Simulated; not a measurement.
# Charge state +3 of Al_i (4-fold void) in AlN (F-43m), part 2 of 2

One charge state (+3) of a self-interstitial in AlN (F-43m), run in a cell of 54 host atoms with 1 Al put in.

Plane-wave PAW DFT, r2SCAN; relaxation and single points of a defect supercell at fixed charge in a uniform background.

So far: Set-up; Relaxing the atoms, r2SCAN.

### 3. Levels and charges at this geometry

Level of this step: plane-wave PAW DFT, r2SCAN; single point of a charged defect supercell on the structure relaxed with r2SCAN; PAW set soft_1.

The relaxed structure is kept and the sampling changed to a 2×2×2 shifted mesh. This run also reports how far each state near the gap is spread.

The sampling is now a 2×2×2 shifted mesh.

The input, qp3.point/input.yaml:

```yaml
crystal:
  checkpoint: "../qp3.relax.run"
  host: checkpoint
total_charge: 3
basis:
  ecutwfc: 500
  xc_grid: 2
hamiltonian:
  xc: r2scan
  pseudopotentials: { kind: paw, paw: { folder: soft_1 } }
kpoints:
  mp_grid: { grid: [2, 2, 2], shift: [0.5, 0.5, 0.5] }
scf:
  occupations: { method: fermi_dirac, width: 0.01 }
  max_iter: 100
output:
  forces: true
  eigenvalues: true
  charged_corrections:
    epsilon: 4.64
    static_epsilon: 8.51
    defect_position: [0.25, 0.916667, 0.25]
  eigenstates: { localisation: true }
  populations: true
  band_densities: [{ bands: [v1, v1] }, { bands: [c1, c1] }]
  write_density: true
  write_potential: true
  volumetric_format: npy
  elf: true
checkpoint:
  read: "../qp3.relax.run"
  write: "../qp3.point.run"
  compress: false
  write_wavefunctions: false
  write_every: 100000
```

Launch:

```
dft run input.yaml --threads 4 --pin off --max-ram 7536MiB --backend cpu --events-out ev --progress --plain --runs-dir out
```

Numbers of over 12 decimals in the logs are rounded to 6 here.

Log:

```text
[...]
crystal.checkpoint: the structure is that of <dir>, a `relax` run, at its step 8: its result, under r2scan at a charge of 3 e; 55 atoms read, 0 with a starting moment; crystal.structure_sha256 for this input is
[...]
Crystal: 55 atoms, lattice volume = 563.102 Å³
Basis set: ecut = 500 eV, 14331 PW (Γ), exchange–correlation on 144×144×144 points (8 copies of the dense FFT grid, shifted against one another)
Bands: 163, of which v1, the nominal top of the filled ones, is band 108 counted from 1 (107 counted from 0)
Symmetry: 1 space group operations
[...]
k-points: 4 of 8 (time reversal used)
[...]
SCF iter   7: F=-25630.070590 eV  HF=-25630.070590 eV  |F-HF|=6.35e-9  |Δ(HF+E_count)|=   5.39e-8  Δρ=1.49e-6  dr2=1.25e-8  dr2_τ=1.10e-9  ethr=4.63e-11  ⟨swp⟩=16.2  Hψ=5067  notcnv=0
SCF 1 converged in 7 iterations: F = -25630.070590 eV  dr2 = 1.25e-8
[...]
SCF converged after 7 iterations
Free energy (F): -25630.070590 eV
[...]
Internal energy: -25630.070590 eV  (E = F + TS)
E sigma→0 (E₀):  -25630.070590 eV
Fermi energy:    9.086749 eV
[...]
--- Forces (eV/Å), atoms counted from 1 ---
  atom   1  Al     0.04989970     0.04446457     0.04949107
  atom   2  N     -0.04200810    -0.10600498    -0.04005535
  atom   3  Al     0.10580867    -0.01304471    -0.01112482
  atom   4  N      0.04708881     0.00161079     0.00296920
  [... 11 atoms left out ...]
  atom  16  N     -0.04289399    -0.04083320    -0.10472842
  [... 2 atoms left out ...]
  atom  19  Al    -0.00636817    -0.00232920     0.10175022
  atom  20  N      0.00047299    -0.00096375     0.04668252
  [... 11 atoms left out ...]
  atom  32  N     -0.10419198    -0.04375525    -0.03947784
  atom  33  Al    -0.01431056     0.10545527    -0.00852412
  atom  34  N     -0.00006572     0.04731933     0.00247627
  [... 20 atoms left out ...]
  atom  55  Al     0.01486806     0.01540846     0.01434770
  max |Σ_I F_I| component: 1.86e-2 eV/Å
--- Charged-cell corrections in eV (Makov–Payne, q = +3.000 e, ε = 4.640 of the electrons, 8.510 with the ions) ---
[...]
E_corr1          = +4.884539  (monopole, q²α_M/2εL)
  F Makov-Payne    = n/a  (the rows are of the electrons' constant alone; dft place-levels tells what screens the charge)
[...]
--- Band table (eV) ---
[...]
[... further k-points left out ...]
--- Löwdin populations: 55 sites ---
  site symbol       q [e]
     0     Al      1.8618
     1      N      5.9667
     2     Al      1.8500
     3      N      5.9657
  [... 11 atoms left out ...]
    15      N      5.9667
  [... 2 atoms left out ...]
    18     Al      1.8500
    19      N      5.9656
  [... 11 atoms left out ...]
    31      N      5.9666
    32     Al      1.8500
    33      N      5.9656
  [... 20 atoms left out ...]
    54     Al      1.8854
  spilling = 0.008156 (of n_electrons = 216.000000)
--- Band densities, each state counted as filled ---
  window                                       electrons  max residual (eV)  cut levels
  bands: [v1, v1]                               2.000000             2.9e-9           1
  bands: [c1, c1]                               2.000000             1.4e-4           1
```

Wall time 39 s (4 threads of Arm Neoverse V2, shared host); peak memory 2.5 GiB; 2.4 min of CPU time.

Under r2SCAN at a 2×2×2 shifted mesh the largest force component on this structure is 0.11 eV/Å, so it isn't at rest in these settings.

States next to the filling edge at the first k-point, on the run's own zero (eigenstates.tsv). The participation number counts the atoms that a state is spread over, of 55; bands count from 0.

```
spin  band  energy (eV)  occupation  participation  largest share on  share
both   102        6.637        2.00           22.7                N8   0.11
both   103        6.667        2.00           25.3               N38   0.06
both   104        6.736        2.00           25.3               N46   0.09
both   105        6.736        2.00           25.3               N42   0.08
both   106        6.996        2.00           21.5               N48   0.11
both   107        6.997        2.00           21.5               N48   0.11
both   108       11.874        0.00           47.5              Al19   0.04
both   109       11.875        0.00           47.5               Al3   0.04
both   110       11.937        0.00           49.3              Al55   0.04
both   111       12.027        0.00           45.8              Al21   0.05
both   112       12.615        0.00           41.4              Al19   0.05
```

Under r2SCAN at the first k-point of a 2×2×2 shifted mesh, the highest filled state is spread over 22 of 55 atoms, and the lowest empty one, 4.88 eV above it, is spread over 47 of 55 atoms.

Löwdin populations of the atoms near the centre, and their excess over far atoms of the same element, which can also hold differences between inequivalent host sites (the log counts sites from 0):

```
atom  distance from the centre (Å)  electrons  excess
Al55                          0.01      1.885   0.041
 N32                          2.05      5.967  -0.056
 N34                          2.05      5.966  -0.057
 N20                          2.05      5.966  -0.057
 N16                          2.06      5.967  -0.056
  N2                          2.06      5.967  -0.056
  N4                          2.06      5.966  -0.057
Al33                          2.18      1.850   0.006
```

Smooth density of the highest filled band in the ac plane at fractional y = 0.917, through the centre, with atoms of Al within 0.45 Å of it.

Values in units of 1e-3 Å⁻³, 13 rows by 16 columns, each cell a mean:
```
1.1 1.3 0.5 0.1 0.0 0.2 0.3 0.2 0.1 0.1 0.6 1.5 1.1 0.3 0.0 0.2
0.3 0.9 1.1 0.3 0.1 0.1 0.1 0.2 0.1 0.0 0.1 0.4 1.1 0.8 0.2 0.1
0.6 1.0 2.3 1.3 0.9 1.2 0.3 0.2 0.2 0.3 0.7 0.6 1.6 1.9 0.6 0.8
3.5 1.0 0.8 0.8 1.3 3.9 2.1 0.3 0.1 0.5 2.4 2.2 0.7 0.8 0.4 1.9
3.0 2.3 0.6 0.1 0.3 2.2 2.5 0.8 0.1 0.2 1.2 2.4 1.2 0.2 0.1 0.7
0.3 0.5 0.3 0.1 0.0 0.2 0.4 0.3 0.1 0.0 0.1 0.3 0.3 0.1 0.0 0.0
0.2 0.7 1.0 0.4 0.2 0.2 0.1 0.1 0.1 0.2 0.4 0.2 0.2 0.2 0.1 0.2
0.3 0.2 0.6 0.5 0.3 0.4 0.1 0.1 0.1 0.7 2.2 1.7 0.4 0.1 0.1 0.3
0.6 0.4 0.2 0.1 0.1 0.4 0.4 0.3 0.1 0.4 2.3 4.0 2.0 0.3 0.1 0.2
0.1 0.2 0.2 0.1 0.0 0.1 0.3 0.3 0.1 0.0 0.2 0.9 1.1 0.4 0.0 0.0
0.1 0.3 0.5 0.3 0.1 0.1 0.5 0.9 0.4 0.1 0.3 0.7 1.9 1.5 0.4 0.2
1.3 0.3 0.4 0.3 0.3 0.3 0.2 0.8 0.7 0.6 1.7 0.9 1.1 1.7 0.7 1.2
3.7 1.8 0.3 0.1 0.1 0.6 0.4 0.2 0.3 0.5 3.2 3.7 1.0 0.4 0.2 1.4
```
Columns run along a (9.3 Å), rows up along c (9.3 Å). Atoms in or near the plane, at fractional coordinates: Al at (0.25, 0.25).

Smooth density of the lowest empty band in the ac plane at fractional y = 0.917, through the centre, with atoms of Al within 0.45 Å of it.

Ten steps, logarithmic in the rise over the least value, from '0' (0.02 × 1e-2 Å⁻³) to '9' (1.72 × 1e-2 Å⁻³), each cell a mean:
```
65678999976899998755678887
75578999987799999875578888
76457899987678999875467888
75325789986457899875236777
75301468876314688874003577
65333346665323467754234456
33456665434555555424566665
42577887643667776535788887
75578999875677777755799998
86578999986567888765789999
87557899986456788764579999
87535799987435677764257999
87412578987413567764126799
76422457776554555554445677
54455555545777765434677776
64566666545789887635788998
86577666755799999855789999
87567655665689999875689999
87556665665468999875468999
87524676665246788874146889
76411467764103578764104678
65434455654444456654323456
33566776534677665324555554
43678888755788887534677776
```
Columns run along a (9.3 Å), rows up along c (9.3 Å). Atoms in or near the plane, at fractional coordinates: Al at (0.25, 0.25).

Valence density in the ac plane at fractional y = 0.917, through the centre, with atoms of Al within 0.45 Å of it. It is the smooth field of the valence electrons, not physical close to the nuclei.

Values in e/Å³, 13 rows by 16 columns, each cell a mean:
```
0.16 0.19 0.12 0.07 0.08 0.15 0.19 0.15 0.08 0.07 0.12 0.18 0.17 0.10 0.06 0.09
0.10 0.14 0.13 0.09 0.07 0.09 0.13 0.13 0.10 0.07 0.08 0.11 0.14 0.11 0.07 0.07
0.14 0.14 0.14 0.13 0.14 0.15 0.14 0.14 0.13 0.13 0.15 0.14 0.14 0.14 0.13 0.14
0.23 0.19 0.13 0.12 0.17 0.24 0.21 0.14 0.11 0.14 0.22 0.23 0.17 0.12 0.13 0.19
0.20 0.20 0.12 0.08 0.10 0.18 0.22 0.15 0.08 0.08 0.15 0.21 0.18 0.10 0.08 0.12
0.11 0.15 0.12 0.07 0.06 0.10 0.14 0.13 0.08 0.06 0.07 0.12 0.14 0.10 0.07 0.07
0.12 0.15 0.16 0.13 0.12 0.12 0.13 0.13 0.12 0.11 0.11 0.12 0.13 0.13 0.11 0.11
0.27 0.23 0.21 0.20 0.24 0.27 0.19 0.14 0.13 0.16 0.21 0.20 0.15 0.13 0.14 0.20
0.30 0.36 0.25 0.16 0.24 0.36 0.30 0.16 0.09 0.11 0.19 0.24 0.19 0.11 0.09 0.16
0.15 0.23 0.23 0.09 0.08 0.22 0.24 0.16 0.08 0.06 0.09 0.15 0.16 0.10 0.06 0.08
0.10 0.15 0.20 0.19 0.15 0.19 0.21 0.17 0.11 0.09 0.09 0.11 0.14 0.12 0.09 0.09
0.18 0.15 0.16 0.18 0.27 0.33 0.24 0.17 0.15 0.15 0.18 0.17 0.15 0.14 0.14 0.17
0.24 0.20 0.12 0.11 0.18 0.32 0.30 0.16 0.10 0.13 0.21 0.24 0.18 0.11 0.11 0.18
```
Columns run along a (9.3 Å), rows up along c (9.3 Å). Atoms in or near the plane, at fractional coordinates: Al at (0.25, 0.25).

From the caveats of place-levels on the r2SCAN run of this state at a 2×2×2 shifted mesh, each cut to its opening words:

- charge +3: it parts from the run at its places by a charge that spreads by about 2.8 Å along one vector (1.3 Å or more is wide), by its potential at epsilon 4.64, taken [...]
- charge +3: its alignment with the host at atomic sites is doubtful: the mean over the far sites moves by -0.0933 eV from their farther parts to their nearer, more than [...]

### 4. What came out

```yaml
charge: +3
total_moment: none, the run has no spin polarisation
energy_gained_in_the_first_finished_relaxation_of_this_state_as_set_up: 12.32 eV, from the start as set up
largest_displacement_from_the_places_given_at_the_start: 0.30 Å
neighbours_of_al55: N 2.05, N 2.05, N 2.05, N 2.06, N 2.06, N 2.06 Å
highest_filled_state_at_the_first_k_point: spread over 22 of 55 atoms
lowest_empty_state_at_the_first_k_point: 4.88 eV above it, spread over 47 of 55 atoms
```

**Reading.** At charge +3 the cell relaxes by 12.32 eV from its start (a figure that depends in part on that start) in its first finished relaxation; after the last one (r2SCAN) atoms stand up to 0.30 Å from the places given at the start; at the first k-point the highest filled state is spread over 22 of 55 atoms and the lowest empty one lies 4.88 eV above it. place-levels (r2SCAN) holds charge +3 at 0 μB, and puts (+3/+2) at 2.69 eV above the valence top, with a gap of 3.92 eV. The energy fell by 12.322 eV from the randomly displaced start; against the sites as typed, Al21 ends farthest off, by 0.30 Å, once the mean shift is taken out. Against a neutral run at the same places, place-levels reads the difference in charge as wide (2.80 Å where it is widest against the cell, wide from 1.31 Å); the carrier so read can be that of either run. Limits: r2SCAN makes the gap too small and tends to spread out bound carriers; force components of up to 0.11 eV/Å remain in a run at the final settings.

[Logs are printed without paths, hosts, clocks, repeated set-up lines and the standing remarks that a program may print on its own settings, such as how far it seeks lower states.]

[Hosts, paths, dates, database ids (printed as entryN), source tags and the programs' standing remarks are cut or masked in the printed files.]

[A defect's name tells the site on which it was built; relaxed atoms can leave that site.]

[For some hosts the program warned that the k-mesh of the response run may be too coarse for force constants and the static dielectric constant; such warnings are not shown here.]
